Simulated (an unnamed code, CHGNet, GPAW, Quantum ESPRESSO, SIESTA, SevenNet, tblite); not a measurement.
## Running void in P4S5 (90 atoms) with Quantum ESPRESSO

Wanted: Quantum ESPRESSO inputs and outputs for void in P4S5 (90 atoms), checked against a plane-wave reference.

Method: the method is named at each step, in Quantum ESPRESSO 7.5.

## 1. Set-up

The cell holds 90 atoms: 40 P and 50 S. Cell: a = 19.167 Å, b = 10.966 Å, c = 13.226 Å, α = 90.0°, β = 115.6°, γ = 90.0°. It derives from P4S5 (P2_1/m (measured, COD)), repeated 3×1×2. P2_1/m (COD entry) P4S5 (cell 6.389, 10.97, 6.613, 90, 115.7, 90), 3 x 1 x 2 conventional cells, the 8 P, 10 S nearest the centre removed; not relaxed, displaced by a Gaussian of 0.02 Å. Then every atom was moved at random, 0.02 Å r.m.s. a Cartesian component. Nearest the centre at fractional (0.533, 0.525, 0.521): P50 at 4.50 Å, P51 at 4.58 Å, S53 at 4.81 Å, S43 at 4.87 Å, S54 at 4.93 Å, S10 at 4.98 Å, P81 at 5.01 Å, S57 at 5.08 Å.

The yardstick, on the same geometry:

| Item | Value |
| --- | --- |
| method | Kohn-Sham DFT, PBE, PAW, plane waves (unnamed code); cutoff 420 eV, Γ point, fermi-dirac smearing of 0.05 eV; PAW set soft_2 |
| r.m.s. force component | 0.6127 eV/Å |
| longest force | 2.968 eV/Å |
| pressure | 1.102 GPa |
| SCF cycles | 19 |
| time | 34 s on 4 threads of Intel Xeon 6975P-C (Granite Rapids), shared host |
| CPU time | 2.1 min |

## 2. PBE, sssp-1.3.0-efficiency, 45/360 Ry

Method: Kohn-Sham DFT, PBE, SSSP efficiency 1.3.0 pseudopotentials, plane waves.

Input file pw.in:

```
&control
  calculation = 'scf'
  pseudo_dir = './pseudo'
  outdir = './tmp'
  disk_io = 'none'
  tprnfor = .true.
  tstress = .true.
/
&system
  ibrav = 0
  nat = 90
  ntyp = 2
  ecutwfc = 45
  ecutrho = 360
  nosym = .true.
  occupations = 'smearing'
  smearing = 'fd'
  degauss = 0.003675
/
&electrons
  conv_thr = 4.5e-07
  electron_maxstep = 100
  mixing_beta = 0.2
  mixing_mode = 'local-TF'
  diagonalization = 'david'
/
ATOMIC_SPECIES
P 30.974 P.upf
S 32.060 S.upf
CELL_PARAMETERS angstrom
19.16700 0.00000 0.00000
0.00000 10.96600 0.00000
-5.72517 0.00000 11.92265
ATOMIC_POSITIONS crystal
P 0.14067 0.14694 0.42753
P 0.19408 0.64858 0.06998
P 0.19121 0.85576 0.07239
P 0.14098 0.35497 0.43003
P 0.28875 0.24802 0.38909
P 0.03930 0.75349 0.11373
P 0.09536 0.24854 0.16871
P 0.23841 0.74857 0.33273
S 0.07464 0.10632 0.25954
S 0.26070 0.60473 0.24569
S 0.25944 0.89994 0.24164
S 0.07722 0.39214 0.25557
S 0.25454 0.10527 0.45706
S 0.07998 0.60394 0.04172
S 0.07667 0.89319 0.04077
S 0.25656 0.39347 0.45738
S 0.21361 0.25329 0.21536
S 0.11435 0.74503 0.28533
P 0.13972 0.14741 0.93048
P 0.19292 0.64611 0.56987
P 0.19255 0.85119 0.57212
P 0.14054 0.35184 0.93233
P 0.28492 0.24558 0.88189
P 0.04181 0.74995 0.61087
P 0.09614 0.25511 0.67083
P 0.23922 0.75230 0.83070
S 0.07316 0.10598 0.75989
S 0.25795 0.60130 0.73897
S 0.25723 0.89434 0.74221
S 0.07616 0.39623 0.76104
S 0.25702 0.10504 0.95918
S 0.07497 0.60484 0.54003
S 0.07771 0.89442 0.54147
S 0.25594 0.39376 0.96119
S 0.21771 0.25026 0.71268
S 0.12157 0.74882 0.79488
P 0.52822 0.64829 0.06760
P 0.52822 0.85228 0.07626
P 0.37568 0.74929 0.11548
P 0.42867 0.25367 0.17134
S 0.40792 0.10458 0.25400
S 0.59360 0.88668 0.24287
S 0.58900 0.10541 0.45986
S 0.41371 0.60477 0.03886
S 0.41026 0.89373 0.04016
S 0.54774 0.25243 0.21156
P 0.47622 0.14432 0.93096
P 0.47478 0.35767 0.93391
P 0.62291 0.25024 0.88614
P 0.42890 0.25161 0.67015
P 0.57320 0.74749 0.83452
S 0.40752 0.10505 0.75420
S 0.59189 0.89193 0.74110
S 0.40828 0.39789 0.76168
S 0.58720 0.10540 0.95717
S 0.58989 0.39857 0.95886
[... 30 atom lines left out ...]
S 0.74275 0.89470 0.53850
S 0.92458 0.39229 0.96369
S 0.88061 0.25117 0.70646
S 0.78634 0.75467 0.79131
K_POINTS gamma
```

On the command line:

```sh
$ OMP_NUM_THREADS=1 mpirun -np 4 pw.x -in pw.in > output.txt
```

What it wrote:

```text
Program PWSCF
     gamma-point specific algorithms are used
     one sub-group per band group will be used
     scalapack distributed-memory algorithm (size of sub-group:  2*  2 procs)
     Parallelization info
     sticks:   dense  smooth     PW     G-vecs:    dense   smooth      PW
     Min        5378    2690    671               487629   172434   21547
     Max        5380    2692    674               487632   172438   21550
     Sum       21515   10763   2693              1950525   689743   86193
     bravais-lattice index     =            0
     lattice parameter (alat)  =      36.2204  a.u.
     unit-cell volume          =   16911.0970 (a.u.)^3
     number of atoms/cell      =           90
     number of atomic types    =            2
     number of electrons       =       500.00
     number of Kohn-Sham states=          300
     kinetic-energy cutoff     =      45.0000  Ry
     charge density cutoff     =     360.0000  Ry
     scf convergence threshold =      4.5E-07
     mixing beta               =       0.2000
     number of iterations used =            8  local-TF  mixing
     Exchange-correlation=  SLA  PW   PBX  PBC
                           (   1   4   3   4   0   0   0)
     crystal axes: (cart. coord. in units of alat)
               a(1) = (   1.000000   0.000000   0.000000 )
               a(2) = (   0.000000   0.572129   0.000000 )
               a(3) = (  -0.298699   0.000000   0.622040 )
     reciprocal axes: (cart. coord. in units 2 pi/alat)
               b(1) = (  1.000000 -0.000000  0.480193 )
               b(2) = (  0.000000  1.747857 -0.000000 )
               b(3) = (  0.000000  0.000000  1.607612 )
     PseudoPot. # 1 for P :
     Pseudo is Ultrasoft + core correction, Zval =  5.0
     PseudoPot. # 2 for S :
     Pseudo is Ultrasoft + core correction, Zval =  6.0
     atomic species   valence    mass     pseudopotential
     P                 5.00    30.97400     P ( 1.00)
     S                 6.00    32.06000     S ( 1.00)
     No symmetry found
   Cartesian axes
     number of k points=     1  Fermi-Dirac smearing, width (Ry)=  0.0037
                       cart. coord. in units 2pi/alat
        k(    1) = (   0.0000000   0.0000000   0.0000000), wk =   2.0000000
     Dense  grid:   975263 G-vectors     FFT dimensions: ( 225, 125, 160)
     Smooth grid:   344872 G-vectors     FFT dimensions: ( 160,  90, 108)
     Initial potential from superposition of free atoms
     starting charge     499.9918, renormalised to     500.0000
     Starting wfcs are  360 randomized atomic wfcs
     Self-consistent Calculation
     iteration #  1     ecut=    45.00 Ry     beta= 0.20
     Threshold (ethr) on eigenvalues was too large:
     Diagonalizing with lowered threshold
     total energy              =   -1766.65323867 Ry
     estimated scf accuracy    <       4.58961446 Ry
     iteration #  2     ecut=    45.00 Ry     beta= 0.20
     total energy              =   -1766.47703892 Ry
     estimated scf accuracy    <       2.19145983 Ry
     iteration #  3     ecut=    45.00 Ry     beta= 0.20
     total energy              =   -1766.44633770 Ry
     estimated scf accuracy    <       0.99885733 Ry
     iteration #  4     ecut=    45.00 Ry     beta= 0.20
     total energy              =   -1766.39871224 Ry
     estimated scf accuracy    <       1.09771127 Ry
     iteration #  5     ecut=    45.00 Ry     beta= 0.20
     total energy              =   -1766.43942401 Ry
     estimated scf accuracy    <       0.23934696 Ry
     iteration #  6     ecut=    45.00 Ry     beta= 0.20
     total energy              =   -1766.43650533 Ry
     estimated scf accuracy    <       0.13076030 Ry
[...]
c_bands:  1 eigenvalues not converged
[...]
negative rho (up, down):  3.362E-06 0.000E+00
[...]
negative rho (up, down):  2.117E-05 0.000E+00
[...]
negative rho (up, down):  1.900E-05 0.000E+00
[...]
negative rho (up, down):  1.376E-06 0.000E+00
[...]
negative rho (up, down):  2.840E-07 0.000E+00
[...]
total energy              =   -1766.44049512 Ry
[...]
iteration # 25     ecut=    45.00 Ry     beta= 0.20
     total energy              =   -1766.44049507 Ry
     estimated scf accuracy    <       0.00000102 Ry
     iteration # 26     ecut=    45.00 Ry     beta= 0.20
     total energy              =   -1766.44049510 Ry
     estimated scf accuracy    <       0.00000064 Ry
     iteration # 27     ecut=    45.00 Ry     beta= 0.20
     End of self-consistent calculation
          k = 0.0000 0.0000 0.0000 ( 43097 PWs)   bands (ev):
   -13.5436 -13.4255 -13.3818 -13.3564 -13.3077 -13.1856 -13.1056 -12.8719
   -12.7976 -12.5058 -12.2470 -12.1780 -12.0991 -12.0883 -12.0438 -11.8880
   -11.7671 -11.7318 -11.6682 -11.6327 -11.5438 -11.5057 -11.4788 -11.4509
   -11.3935 -11.3719 -11.3343 -11.3217 -11.2447 -11.2263 -11.1924 -11.1223
   -11.0814 -11.0704 -10.9036 -10.7148 -10.4751 -10.4176 -10.3912 -10.3699
   -10.3200 -10.2751 -10.2501 -10.2308 -10.2170 -10.1441  -9.6911  -9.1226
[...]
5.0363   5.0854   5.1042   5.1583   5.1951   5.2196   5.2589   5.2840
     5.3039   5.3274   5.3480   5.3943   5.4362   5.4386   5.4633   5.5498
     5.5775   5.5995   5.6555   5.7095   5.7651   5.7752   5.8263   5.8679
     5.9238   5.9536   5.9981   6.0472
     the Fermi energy is     2.6501 ev
!    total energy              =   -1766.44049484 Ry
     estimated scf accuracy    <       0.00000036 Ry
     smearing contrib. (-TS)   =      -0.02244014 Ry
     internal energy E=F+TS    =   -1766.41805469 Ry
     The total energy is F=E-TS. E is the sum of the following terms:
     one-electron contribution =   -1069.94798850 Ry
     hartree contribution      =     712.94885499 Ry
     xc contribution           =    -593.39028036 Ry
     ewald contribution        =    -816.02864082 Ry
     convergence has been achieved in  27 iterations
     Forces acting on atoms (cartesian axes, Ry/au):
     atom    1 type  1   force =    -0.02280037   -0.00793649    0.02052245
     atom    2 type  1   force =    -0.00371358   -0.01418774    0.01434086
     atom    3 type  1   force =     0.02159821    0.01228498   -0.00275212
     atom    4 type  1   force =    -0.00265123    0.00868060   -0.00856441
     atom    5 type  1   force =     0.05318569    0.00405982   -0.01935695
     atom    6 type  1   force =     0.01160872   -0.02949152   -0.00900973
[...]
atom   88 type  2   force =    -0.03040653    0.01058215   -0.01622848
     atom   89 type  2   force =    -0.00061239    0.00414943    0.01806417
     atom   90 type  2   force =     0.06011309   -0.00641143    0.00604425
     Total force =     0.392419     Total SCF correction =     0.001316
     Computing stress (Cartesian axis) and pressure
          total   stress  (Ry/bohr**3)                   (kbar)     P=       11.30
   0.00005475  -0.00001279  -0.00001416            8.05       -1.88       -2.08
  -0.00001279   0.00012229   0.00001308           -1.88       17.99        1.92
  -0.00001416   0.00001308   0.00005340           -2.08        1.92        7.85
     Message from routine punch:
     Nothing written, as per user request (disk_io='none')
```

Banners, paths, timers and routine set-up lines are dropped from the logs unmarked, and long logs keep their key lines alone; longer cuts are marked.

Against the reference:

```
r.m.s. force component                  : 0.614 eV/Å
r.m.s. difference of force components   : 7.462 meV/Å
longest difference of force vectors     : 19.47 meV/Å
force difference over r.m.s. force      : 1.218 %
slope of forces against the reference's : 1.002
correlation of force components         : 0.9999
pressure                                : 1.13 GPa
pressure difference                     : 0.0276 GPa
```

Length of the force difference by element (eV/Å):

```
element  atoms   mean   most
      P     40  0.015  0.019
      S     50  0.011  0.016
```

The surroundings of the centre named in the set-up, nearest first, numbered as they follow in the input and with coordinates relative to it.

```
atom      x      y      z  distance (Å)  bonds     Fx     Fy  Fz (eV/Å)
 P50  -2.84  -2.99   1.78          4.50      2   0.11   0.21       1.01
 P51  -1.02   2.44   3.74          4.58      2  -1.03   2.08      -1.83
 S53  -0.12   4.03   2.62          4.81      1  -1.04  -1.98       1.06
 S43   1.43  -4.60  -0.73          4.87      0   0.16   0.02      -0.70
 S54  -3.76  -1.39   2.87          4.93      2   0.36  -0.31      -0.48
 S10  -3.64   0.88  -3.28          4.98      2   0.16   0.06      -0.25
 P81   3.58  -2.98   1.83          5.01      2  -0.53   0.76       0.24
 S57  -3.10   2.47   3.18          5.08      1   2.22  -0.16       0.97
 P40   0.01  -2.97  -4.17          5.12      2   1.19  -1.85       1.33
 S46   2.06  -2.99  -3.69          5.18      1  -1.86   0.07      -0.01
 S16  -4.93  -1.44  -0.76          5.19      2  -0.34   0.79       0.69
  P5  -3.92  -3.03  -1.57          5.20      3   1.37   0.10      -0.50
 S90   3.32   2.52   3.22          5.27      1   1.55  -0.16       0.16
 P49  -0.36  -3.01   4.35          5.30      2  -0.59   0.34      -0.42
```

Forces lie 1.2 % from the reference's.

## 3. Outcome

```
force difference from the reference : QE PBE, sssp-1.3.0-efficiency, 45/360 Ry, 1.2 %
```

What this shows: PBE on plane waves or a grid with other potentials, cutoffs or grids differs from the reference by 1.2 % (QE PBE, sssp-1.3.0-efficiency, 45/360 Ry) of the r.m.s. force; this holds the reference's own error, so differences of a few per cent don't tell which side is nearer the exact PBE result (QE's 45 Ry are 612 eV, against the reference's 420 eV). The runs have no spin polarisation, so any moments at edges, vacancies or dangling bonds can't form. The electronic-structure runs sample only Γ, in a cell whose shortest periodic width is 11 Å, which is coarse for a cell with partly filled levels.

[Also dropped from logs without a mark: logging warnings of Python, and SIESTA's first energy breakdown and zero terms.]

[Logs are printed without paths, hosts, clocks, repeated set-up lines and the standing remarks that a program may print on its own settings, such as how far it seeks lower states.]

[Hosts, paths, dates, database ids (printed as entryN), source tags and the programs' standing remarks are cut or masked in the printed files.]
